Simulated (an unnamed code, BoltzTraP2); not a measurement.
## Carriers in AlGaAs2

How do electrons and holes move in AlGaAs2? Find the band edges, their curvature and the transport coefficients against doping.

Main program and level: unnamed code; DFT PBEsol, scalar-relativistic, plane waves, PAW.

**1. Starting point**

It takes space group R3m (No. 160, trigonal). The conventional cell has a = 4.011 Å, b = 4.011 Å, c = 19.638 Å, α = 90.00°, β = 90.00°, γ = 120.00°. Nearest to Al lie 4 As at 2.45 to 2.46 Å. Ga has 4 As at 2.46 Å nearest. Nearest to As lie 1 Al at 2.46 Å and 3 Ga at 2.46 Å. Nearest to As lie 3 Al at 2.45 Å and 1 Ga at 2.46 Å. Farther neighbours are not listed.

As a file:

```cif
data_structure
_symmetry_space_group_name_H-M 'R3m:H'
_symmetry_Int_Tables_number 160
_cell_length_a 4.0113
_cell_length_b 4.0113
_cell_length_c 19.6376
_cell_angle_alpha 90.000
_cell_angle_beta 90.000
_cell_angle_gamma 120.000
_cell_volume 273.65
loop_
_atom_site_label
_atom_site_type_symbol
_atom_site_symmetry_multiplicity
_atom_site_Wyckoff_symbol
_atom_site_fract_x
_atom_site_fract_y
_atom_site_fract_z
_atom_site_occupancy
Al1 Al 3 a 0.66667 0.33333 0.33309 1
Ga1 Ga 3 a 0.33333 0.66667 0.16680 1
As1 As 3 a 0.00000 0.00000 0.12484 1
As2 As 3 a 0.33333 0.66667 0.29194 1
```

**2. A first look on a coarse mesh**

A coarse mesh with broad smearing shows cheaply whether there is a gap and how far the cell is from rest. The later settings follow from it.

File input.yaml:

```yaml
crystal:
  lattice:
    - [2.005661, 1.157969, 6.545878]
    - [-2.005661, 1.157969, 6.545878]
    - [0.0, -2.315938, 6.545878]
  atoms:
    - { symbol: Al, position: [0.000241, 0.000241, 0.000241] }
    - { symbol: Ga, position: [0.499871, 0.499871, 0.499871] }
    - { symbol: As, position: [0.875156, 0.875156, 0.875156] }
    - { symbol: As, position: [0.374731, 0.374731, 0.374731] }
kpoints:
  mp_grid: { grid: [6, 6, 6] }
hamiltonian:
  xc: pbesol
scf:
  occupations: { method: gaussian, width: 0.1 }
output:
  forces: true
  stress: true
  eigenvalues: true
```

Command:

```sh
$ dft run input.yaml --threads 2 --pin off --max-ram 5120MiB --backend cpu --events-out ev --progress --plain --runs-dir out
```

Numbers of over 12 decimals in the logs are rounded to 6 here.

Log:

```text
basis.fft_grid_basis auto: the FFT boxes are laid along the combinations [[1, 0, -1], [0, 1, -1], [0, 0, 1]] of the cell's own vectors, 4.011, 4.011 and 6.943 Å long. The dense box has 27×27×48 points. Along the cell's own vectors, as sized, it would have 48×48×48, 3.16 times as many. Of the 6 symmetry operations that the crystal satisfies within crystal.symmetry.tolerance (time reversal apart; of a slab, those that  [...]
Engine: dft, x86_64-unknown-linux-gnu
Pseudopotentials: kind: paw
Pseudopotential: Al, paw, valence charge 3, recommended cutoff 420 eV (normal), Al.paw
Pseudopotential: Ga, paw, valence charge 13, recommended cutoff 420 eV (normal), Ga.paw
Pseudopotential: As, paw, valence charge 15, recommended cutoff 420 eV (normal), As.paw
Functional definition: PBEsol
  exchange = pbesol_x
  correlation = pbesol_c
Crystal: 4 atoms, lattice volume = 91.217 Å³
Basis set: ecut = 420 eV, 1779 PW (Γ), FFT grids on a1−a3, a2−a3, a3, exchange–correlation on 54×54×96 points (8 copies of the dense FFT grid, shifted against one another)
Bands: 28, of which v1, the nominal top of the filled ones, is band 23 counted from 1 (22 counted from 0)
Symmetry: 6 space group operations
Space group: R3m (ITA 160), of the structure as read, at distance tolerance 4.5e-5 Å
k-points: 32 of 216 (time reversal used)
Non-local potential: Al, projectors of the file, l = 0: 2, l = 1: 2, l = 2: 1
Non-local potential: Ga, projectors of the file, l = 0: 2, l = 1: 2, l = 2: 3, l = 3: 1
Non-local potential: As, projectors of the file, l = 0: 2, l = 1: 2, l = 2: 3, l = 3: 1
PAW form: soft (Blöchl's): semilocal exchange-correlation on the pseudo side does not see the compensation charge
PAW frozen core: Al, regenerated for the run's functional, and the local potential with it (the file was generated under x = pbe(κ = 0.804, μ = 0.219515), c = pbe(β = 0.066725))
PAW frozen core: Ga, regenerated for the run's functional, and the local potential with it (the file was generated under x = pbe(κ = 0.804, μ = 0.219515), c = pbe(β = 0.066725))
PAW frozen core: As, regenerated for the run's functional, and the local potential with it (the file was generated under x = pbe(κ = 0.804, μ = 0.219515), c = pbe(β = 0.066725))
PAW one-centre angular grid: Al, 110 points (default); XC on 64 Gauss nodes
PAW one-centre angular grid: Ga, 590 points (default); XC on 64 Gauss nodes
PAW one-centre angular grid: As, 590 points (default); XC on 64 Gauss nodes
Initial density: superposition of atomic densities (neutral atoms: chi_scale 0, normalization atom), corrected by the library's trained network
Initial wavefunctions: pseudopotential atomic-orbital guess
Functional: x = pbesol(κ = 0.804, μ = 0.123457), c = pbesol(β = 0.046)
SCF iter   1: F=—  HF=-13895.276704 eV  |F-HF|=—  |Δ(HF+E_count)|=         —  Δρ=2.86e-3  dr2=1.45e-2  ethr=1.77e-3  ⟨swp⟩=6.0  Hψ=3797  notcnv=0
preconditioner: auto → Resta (q_TF=auto, 2.434 Å⁻¹)  ε∞=3.5  [insulator: Δε(μ)=0.778 eV  Ē_g=12.477 eV  σ=0.100 eV  W_gap=1.00  n_scr=28 (ndim 8)  ℏωp=19.8 eV  f_vac=0.039  D(μ)=0.00/eV (n_scr^D=0)  ε∞_Penn≈3.5]
SCF iter   2: F=—  HF=-13895.271735 eV  |F-HF|=—  |Δ(HF+E_count)|=   4.97e-3  Δρ=1.55e-3  dr2=3.79e-3  ethr=3.14e-5  ⟨swp⟩=2.2  Hψ=1879  notcnv=0
SCF iter   3: F=—  HF=-13895.271196 eV  |F-HF|=—  |Δ(HF+E_count)|=   5.39e-4  Δρ=5.36e-4  dr2=4.17e-4  ethr=8.24e-6  ⟨swp⟩=2.0  Hψ=1277  notcnv=0  defer=1
SCF iter   4: F=—  HF=-13895.271204 eV  |F-HF|=—  |Δ(HF+E_count)|=   8.05e-6  Δρ=2.29e-4  dr2=6.57e-5  ethr=9.06e-7  ⟨swp⟩=2.0  Hψ=1281  notcnv=0  defer=1
SCF iter   5: F=—  HF=-13895.271175 eV  |F-HF|=—  |Δ(HF+E_count)|=   2.96e-5  Δρ=1.07e-4  dr2=9.28e-6  ethr=1.43e-7  ⟨swp⟩=2.0  Hψ=1283  notcnv=0
SCF iter   6: F=—  HF=-13895.271186 eV  |F-HF|=—  |Δ(HF+E_count)|=   1.09e-5  Δρ=1.95e-5  dr2=3.60e-7  ethr=2.02e-8  ⟨swp⟩=2.0  Hψ=1282  notcnv=0
SCF iter   7: F=-13895.271186 eV  HF=-13895.271186 eV  |F-HF|=2.89e-8  |Δ(HF+E_count)|=   4.25e-7  Δρ=5.61e-6  dr2=2.67e-8  ethr=2.17e-10  ⟨swp⟩=8.4  Hψ=4132  notcnv=0
SCF 1 converged in 7 iterations: F = -13895.271186 eV  dr2 = 2.67e-8
  greatest PAW one-centre occupation: 0.999 electrons in one spin orbital (limit 2), on the As atom at site 2 (counted from 0), in its partial waves of l = 2
SCF converged after 7 iterations
Free energy (F): -13895.271186 eV
Harris-Foulkes:  -13895.271186 eV  (|F-HF|=2.89e-8)
Internal energy: -13895.271186 eV  (E = F + TS)
E sigma→0 (E₀):  -13895.271186 eV
Fermi energy:    7.485214 eV
--- Per-component energies (eV) ---
  E_band       = -595.201629
  E_kinetic    = 345.786013
  E_local      = -6401.366036  (includes V_loc(G=0)·N_el)
  E_nonlocal   = -899.733234
  E_hartree    = 3280.025731
  E_xc         = -265.006567
  E_vxc        = -245.490622  (∫ρ·V_xc dr)
  E_paw        = -5991.275527  (= ΣΔE_a)
  E_vpaw       = 45.556342  (= ΣTr[D̂ρ^β])
  E_aug_tail   = -0.000127  (compensation charges beyond the density's cutoff)
  E_ewald      = -3966.516413
  E_core_change = 2.814974  (= ΣΔE_core)
  E_smearing   = -0.000000  (= −TS)
  E_closure    = -0.000000  (closes the sum)
  Σ components = -13895.271186   (vs F -13895.271186, Δ=0.00e0)
--- Forces (eV/Å), atoms counted from 1 ---
  atom   1  Al     0.00000000     0.00000000     0.01287472
  atom   2  Ga     0.00000000     0.00000000    -0.00325021
  atom   3  As     0.00000000     0.00000000    -0.03900100
  atom   4  As     0.00000000    -0.00000000     0.02939019
  max |Σ_I F_I| component: 1.37e-5 eV/Å
--- Stress (GPa, compression-positive) ---
       -0.104357       0.000000       0.000000
        0.000000      -0.104357      -0.000000
        0.000000      -0.000000      -0.194041
  P = ⅓ Tr σ = -0.1343 GPa (-1.343 kbar)
--- Band table (eV; the first three rows and the last of 32) ---
  k-point 0: bands = [... 19 lower, 6.0735, 7.0519, 7.0770, 7.0770, 7.8844, 8.9169, 11.0418, 11.0418, ... 1 higher]
  k-point 1: bands = [... 19 lower, 4.9965, 5.7679, 6.5060, 6.5968, 9.4092, 10.0300, 10.6640, 11.6216, ... 1 higher]
  k-point 2: bands = [... 19 lower, 3.3254, 5.3237, 5.4315, 5.6828, 9.3661, 9.8213, 11.1299, 12.5667, ... 1 higher]
  k-point 31: bands = [... 19 lower, 6.3497, 6.3497, 6.6314, 6.6314, 8.6403, 9.3640, 11.6943, 11.6943, ... 1 higher]
```

The job ended after 1.2 s (2 threads of AMD EPYC 9R45, shared host; peak memory 0.43 GiB).

Reading the cycles: dr2 is the Hartree energy of the density residual (eV), the measure of convergence; HF is the Harris–Foulkes estimate of the energy, which meets the free energy F at convergence.

Numbers from this step:

```yaml
free_energy: -13895.2712 eV
pressure: -0.1343 GPa
energy_per_atom: -3473.8178 eV
volume_per_atom: 22.80 Å³
vbm_k: 0, 0, 0
cbm_k: 0, 0, 0
gap_on_the_ground_state_mesh: 0.8074 eV
direct_gap_on_the_ground_state_mesh: 0.8074 eV
```

The cell starts near rest (-0.1 GPa), and the mesh shows a gap of 0.81 eV.

**3. Relaxation**

Band edges move by tens of meV for each per cent of volume, so cell and ions are relaxed before anything is read from the bands.

input.yaml, the sections that differ from step 2:

```yaml
kpoints:
  mp_grid: { grid: [9, 9, 9] }
scf:
  occupations: { method: gaussian, width: 0.02 }
output:
  forces: true
  stress: true
  eigenvalues: true
  write_density: true
  write_potential: true
  elf: true
  volumetric_format: npy
relax:
  adjacent_minimum: "off"
  f_tol: 0.005
  max_steps: 80
  cell: { stress_tol: 0.05 }
# crystal, hamiltonian: as in step 2
```

Log:

```text
[...]
Crystal: 4 atoms, lattice volume = 91.217 Å³
Basis set: ecut = 420 eV, 1779 PW (Γ), FFT grids on a1−a2, a2, −a2+a3, exchange–correlation on 54×96×54 points (8 copies of the dense FFT grid, shifted against one another)
Bands: 28, of which v1, the nominal top of the filled ones, is band 23 counted from 1 (22 counted from 0)
Symmetry: 6 space group operations
[...]
k-points: 85 of 729 (time reversal used)
[...]
SCF iter   1: F=—  HF=-13895.294813 eV  |F-HF|=—  |Δ(HF+E_count)|=         —  Δρ=3.04e-3  dr2=1.61e-2  ethr=1.77e-3  ⟨swp⟩=6.4  Hψ=10551  notcnv=0
[...]
SCF iter   7: F=-13895.288925 eV  HF=-13895.288925 eV  |F-HF|=3.19e-8  |Δ(HF+E_count)|=   4.86e-7  Δρ=5.99e-6  dr2=2.97e-8  ethr=2.17e-10  ⟨swp⟩=12.1  Hψ=20535  notcnv=0
SCF 1 converged in 7 iterations: F = -13895.288925 eV  dr2 = 2.97e-8
[...]
relax step   1: F+E_penalty+E_count = -13895.28892525 eV  Δ(F+E_penalty+E_count) = +0.000e0 eV  max|allowed force component| = 3.986e-2 eV/Å  Δτ_max = 0.0000 Å  P = -0.133 GPa  Ω = 91.217 Å³  (7 SCF iters, dr2 threshold 1.00e-7 eV, accepted)
Crystal: 4 atoms, lattice volume = 91.063 Å³
[...]
iter 1 solved again at ethr=7.31e-8 eV; its pass at ethr=3.10e-3 eV (dr2=3.36e-5 eV) is discarded
[...]
SCF iter   4: F=-13895.289137 eV  HF=-13895.289137 eV  |F-HF|=2.14e-8  |Δ(HF+E_count)|=   1.29e-7  Δρ=7.21e-6  dr2=6.27e-8  ethr=2.16e-10  ⟨swp⟩=9.3  Hψ=19342  notcnv=0
SCF 2 converged in 4 iterations: F = -13895.289137 eV  dr2 = 6.27e-8
  Residual-converged pass: ⟨swp⟩=1.0  Hψ=2722  notcnv=0  max |occ|·‖R‖ = 7.0e-9 eV (tolerance 1.0e-8 eV)  dr2=6.27e-8  dr2_onsite=3.52e-8  max |Δocc| = 1.3e-192
relax step   2: F+E_penalty+E_count = -13895.28913675 eV  Δ(F+E_penalty+E_count) = -2.115e-4 eV  max|allowed force component| = 3.442e-3 eV/Å  Δτ_max = 0.0033 Å  P = -0.016 GPa  Ω = 91.063 Å³  energy of the carried Pulay correction = +2.735e-5 eV  (4 SCF iters, dr2 threshold 9.93e-8 eV, accepted)
[...]
SCF iter   6: F=-13895.289109 eV  HF=-13895.289109 eV  |F-HF|=0.00e0  |Δ(HF+E_count)|=  3.46e-11  Δρ=5.87e-8  dr2=4.43e-12  ethr=1.00e-12  ⟨swp⟩=5.3  Hψ=10104  notcnv=0
SCF 3 converged in 6 iterations: F = -13895.289109 eV  dr2 = 4.43e-12
relax step   3: F+E_penalty+E_count = -13895.28910941 eV  Δ(F+E_penalty+E_count) = +2.734e-5 eV  max|allowed force component| = 3.509e-3 eV/Å  Δτ_max = 0.0000 Å  P = -0.017 GPa  Ω = 91.063 Å³  stress off target by 2.18e-2 GPa  SCF on the basis re-selected at this cell (its energy is not comparable with the rows above)  (6 SCF iters)
basis re-selected at this cell: Δ(F+E_penalty+E_count) = +2.734e-5 eV, ΔP = -0.000 GPa vs the last step (what re-selecting the basis moved, of the pressure what is left beyond the Pulay correction that the steps carried, after the strain that the cell walked since its last selection, with what the two solves' SCF thresholds leave and, on support functions, any second-order correction that the steps lacked; it is no m [...]
SCF converged after 6 iterations
Free energy (F): -13895.289109 eV
[...]
Internal energy: -13895.289109 eV  (E = F + TS)
E sigma→0 (E₀):  -13895.289109 eV
Fermi energy:    7.501788 eV
[...]
--- Forces (eV/Å), atoms counted from 1 ---
  atom   1  Al    -0.00000000     0.00000000     0.00350919
  atom   2  Ga     0.00000000     0.00000000    -0.00333298
  atom   3  As     0.00000000    -0.00000000     0.00273411
  atom   4  As     0.00000000     0.00000000    -0.00291076
  max |Σ_I F_I| component: 4.46e-7 eV/Å
--- Stress (GPa, compression-positive) ---
       -0.021828       0.000000      -0.000000
        0.000000      -0.021828      -0.000000
       -0.000000      -0.000000      -0.006428
  P = ⅓ Tr σ = -0.0167 GPa (-0.167 kbar)
--- Band table (eV; the first three rows and the last of 85) ---
  k-point 0: bands = [... 19 lower, 6.0920, 7.0718, 7.0933, 7.0933, 7.9099, 8.9461, 11.0635, 11.0645, ... 1 higher]
  k-point 1: bands = [... 19 lower, 5.8159, 5.9396, 6.8021, 6.8697, 8.9906, 9.7193, 10.8287, 11.4310, ... 1 higher]
  k-point 2: bands = [... 19 lower, 4.2489, 5.6181, 6.2233, 6.2784, 9.5721, 10.0932, 10.7019, 12.2637, ... 1 higher]
  k-point 84: bands = [... 19 lower, 5.4464, 6.0313, 6.0616, 6.6316, 9.5038, 10.0686, 11.0430, 11.7875, ... 1 higher]
--- Relaxed structure (2 steps of the walk, 2 accepted, 1 SCFs on fresh bases) ---
  F+E_penalty+E_count = -13895.28910941 eV   max|allowed force component| = 3.509e-3 eV/Å   (the final SCF, on the basis selected at the relaxed cell)
  cell:  # Å, volume = 91.0634 Å³
    - [2.004335, 1.157204, 6.543535]
    - [-2.004335, 1.157204, 6.543535]
    - [0, -2.314407, 6.543535]
  atoms:
    - { symbol: Al, position: [0.000233719, 0.000233719, 0.000233719] }
    - { symbol: Ga, position: [0.499872, 0.499872, 0.499872] }
    - { symbol: As, position: [0.874994, 0.874994, 0.874994] }
    - { symbol: As, position: [0.374899, 0.374899, 0.374899] }
```

The job ended after 9.4 s (2 threads; peak memory 0.55 GiB).

Little changed from the start: no atom moved by 0.005 Å and no cell edge by 0.1 %.

This step gave:

* free energy: -13895.2891 eV
* pressure: -0.01669 GPa
* energy per atom: -3473.8223 eV
* volume per atom: 22.77 Å³
* gap on the ground-state mesh: 0.8166 eV
* direct gap on the ground-state mesh: 0.8166 eV

Valence density in the ac plane of the conventional cell at fractional y = 0.000, with atoms of Al and Ga and As within 0.2 Å of it. It is the smooth field of the valence electrons, not physical close to the nuclei.

Values in e/Å³, 24 rows by 14 columns, each cell a mean:
```
 0  0  0  0  0  0  0  0  0  0  0  0  0  0
 0  0  0  0  0  0  0  0  0  0  0  0  0  0
 0  0  0  0  0  0  0  0  0  0  0  0  0  0
 0  0  0  0  0  0  0  0  0  0  0  0  0  0
 0  0  0  0  0  0  0  0  0  0  0  0  0  0
 0  0  0  0  0  0  0  0  0  0  0  0  0  0
 0  0  0  0  0  0  0  0  0  0  0  0  0  0
 0  0  0  0  0  0  0  0  0  0  0  0  0  0
16  8  2  1  0  0  0  0  0  0  0  1  4 12
10  5  1  0  0  0  0  0  0  0  0  1  2  7
 1  0  0  0  0  0  0  0  0  0  0  0  0  1
20  8  1  0  0  0  0  0  0  0  0  1  3 13
11  4  1  0  0  0  0  0  0  0  0  0  2  7
 0  0  0  0  0  0  0  0  0  0  0  0  0  0
 0  0  0  0  0  0  0  0  0  0  0  0  0  0
 0  0  0  0  0  0  0  0  0  0  0  0  0  0
 0  0  0  0  0  0  0  0  0  0  0  0  0  0
 0  0  0  0  0  0  0  0  0  0  0  0  0  0
 0  0  0  0  0  0  0  0  0  0  0  0  0  0
 0  0  0  0  0  0  0  0  0  0  0  0  0  0
16  8  2  1  0  0  0  0  0  0  0  1  4 12
10  5  1  0  0  0  0  0  0  0  0  1  2  7
 0  0  0  0  0  0  0  0  0  0  0  0  0  0
 0  0  0  0  0  0  0  0  0  0  0  0  0  0
```
Columns run along a (4.0 Å), rows up along c (19.6 Å), edges of the conventional cell, whose origin can differ from the input's. Atoms in or near the plane, at fractional coordinates: Al at (0.00, 0.00), Ga at (0.00, 0.50), As at (0.00, 0.13), As at (0.00, 0.63).

ELF in the ac plane of the conventional cell at fractional y = 0.000, with atoms of Al and Ga and As within 0.2 Å of it. It is the smooth field of the valence electrons, not physical close to the nuclei.

Values, 24 rows by 14 columns, each cell a mean:
```
0.12 0.18 0.47 0.73 0.75 0.71 0.65 0.63 0.67 0.73 0.75 0.64 0.34 0.13
0.19 0.24 0.33 0.43 0.49 0.52 0.52 0.51 0.52 0.51 0.47 0.39 0.30 0.21
0.03 0.04 0.06 0.10 0.16 0.23 0.27 0.28 0.26 0.20 0.14 0.08 0.05 0.03
0.02 0.04 0.08 0.19 0.31 0.38 0.41 0.42 0.40 0.35 0.25 0.13 0.06 0.02
0.03 0.05 0.14 0.33 0.53 0.64 0.69 0.70 0.67 0.61 0.45 0.24 0.10 0.04
0.02 0.03 0.08 0.21 0.38 0.52 0.60 0.62 0.58 0.48 0.30 0.14 0.06 0.02
0.09 0.09 0.09 0.11 0.17 0.26 0.34 0.36 0.31 0.22 0.14 0.10 0.09 0.09
0.50 0.52 0.54 0.54 0.50 0.41 0.30 0.28 0.35 0.45 0.53 0.54 0.53 0.51
0.31 0.40 0.60 0.72 0.75 0.64 0.43 0.35 0.52 0.70 0.75 0.68 0.51 0.34
0.42 0.48 0.59 0.63 0.56 0.39 0.21 0.15 0.27 0.47 0.61 0.63 0.56 0.44
0.55 0.54 0.52 0.43 0.27 0.13 0.06 0.05 0.08 0.18 0.34 0.47 0.53 0.55
0.11 0.12 0.21 0.27 0.32 0.34 0.32 0.31 0.33 0.34 0.30 0.25 0.17 0.11
0.14 0.16 0.24 0.37 0.54 0.61 0.59 0.58 0.60 0.59 0.47 0.31 0.21 0.14
0.20 0.20 0.24 0.32 0.42 0.48 0.50 0.50 0.49 0.46 0.38 0.29 0.22 0.20
0.03 0.04 0.06 0.10 0.18 0.25 0.31 0.32 0.29 0.23 0.14 0.08 0.05 0.04
0.03 0.04 0.10 0.23 0.40 0.53 0.61 0.63 0.59 0.49 0.32 0.17 0.07 0.03
0.03 0.07 0.18 0.40 0.65 0.79 0.86 0.87 0.84 0.75 0.56 0.29 0.12 0.05
0.02 0.04 0.10 0.24 0.43 0.58 0.66 0.67 0.63 0.53 0.35 0.16 0.06 0.03
0.09 0.08 0.08 0.10 0.16 0.24 0.30 0.32 0.28 0.20 0.13 0.09 0.08 0.08
0.52 0.52 0.52 0.48 0.39 0.30 0.25 0.24 0.27 0.34 0.43 0.50 0.52 0.52
0.30 0.40 0.58 0.68 0.65 0.48 0.32 0.28 0.38 0.56 0.68 0.65 0.51 0.34
0.44 0.51 0.61 0.63 0.53 0.34 0.17 0.14 0.23 0.42 0.59 0.63 0.58 0.47
0.85 0.81 0.72 0.53 0.30 0.14 0.07 0.05 0.09 0.19 0.40 0.63 0.77 0.83
0.23 0.19 0.28 0.46 0.49 0.44 0.39 0.38 0.41 0.46 0.49 0.39 0.22 0.21
```
Columns run along a (4.0 Å), rows up along c (19.6 Å), edges of the conventional cell, whose origin can differ from the input's. Atoms in or near the plane, at fractional coordinates: Al at (0.00, 0.00), Ga at (0.00, 0.50), As at (0.00, 0.13), As at (0.00, 0.63).

Electrostatic potential energy in the ac plane of the conventional cell at fractional y = 0.000, with atoms of Al and Ga and As within 0.2 Å of it. With pseudopotentials it is smooth inside the atoms' cores, unlike the true potential.

Values in eV, 24 rows by 14 columns, each cell a mean:
```
 -5  -7  -7   1   6   7   7   6   7   7   4  -3  -8  -6
  5   6   8   9   9   8   8   7   8   9   9   8   7   6
 11  11  11  11  10  10  10  10  10  10  11  11  11  11
 11  11  11  10   9   7   6   6   7   8   9  10  11  11
 11  11  11  10   8   6   4   4   5   7   9  10  11  11
 11  11  11  10   9   8   7   7   8   9  10  11  11  11
 11  11  11  11  10  10   9   9   9  10  10  11  11  11
  2   3   6   8   8   7   6   5   6   7   8   7   5   2
  7   2  -7  -2   6   7   7   6   7   7   3  -6  -3   5
  2  -1  -6   0   7  10  10  10  10   9   5  -4  -5   1
 -2   0   4   8  10  11  11  11  11  10   9   7   3  -1
-11 -11 -10  -1   7   9  10  10  10   8   4  -6 -11 -11
-11 -10  -7   1   6   7   7   6   7   7   5  -3  -9 -11
  6   7   8   9   9   8   7   7   8   9   9   9   8   6
 11  11  11  11  10  10   9   9   9  10  10  11  11  11
 11  11  10  10   8   7   6   5   6   7   9  10  11  11
 11  11  10   9   8   6   4   4   5   7   9  10  11  11
 11  11  11  10   9   8   7   7   8   9  10  11  11  11
 11  11  11  11  10  10  10   9  10  10  11  11  11  11
  2   3   6   8   8   8   7   6   7   8   9   8   5   2
  6   2  -7  -3   6   7   7   7   7   7   3  -7  -4   5
  2  -1  -6   0   7  10  10  10  10   9   5  -4  -5   1
 -1   1   4   7   9  10  11  11  11  10   9   6   3  -1
 -3  -7  -9  -1   6   9  10  10   9   8   4  -5  -9  -5
```
Columns run along a (4.0 Å; values clipped at the 3rd and 97th percentile), rows up along c (19.6 Å), edges of the conventional cell, whose origin can differ from the input's. Atoms in or near the plane, at fractional coordinates: Al at (0.00, 0.00), Ga at (0.00, 0.50), As at (0.00, 0.13), As at (0.00, 0.63).

(Part 1 of 4 ends here.)

[Launcher and loader lines and one remark on files are left out of these logs.]

[Logs are printed without paths, hosts, clocks, repeated set-up lines and the standing remarks that a program may print on its own settings, such as how far it seeks lower states.]

[Hosts, paths, dates, database ids (printed as entryN), source tags and the programs' standing remarks are cut or masked in the printed files.]
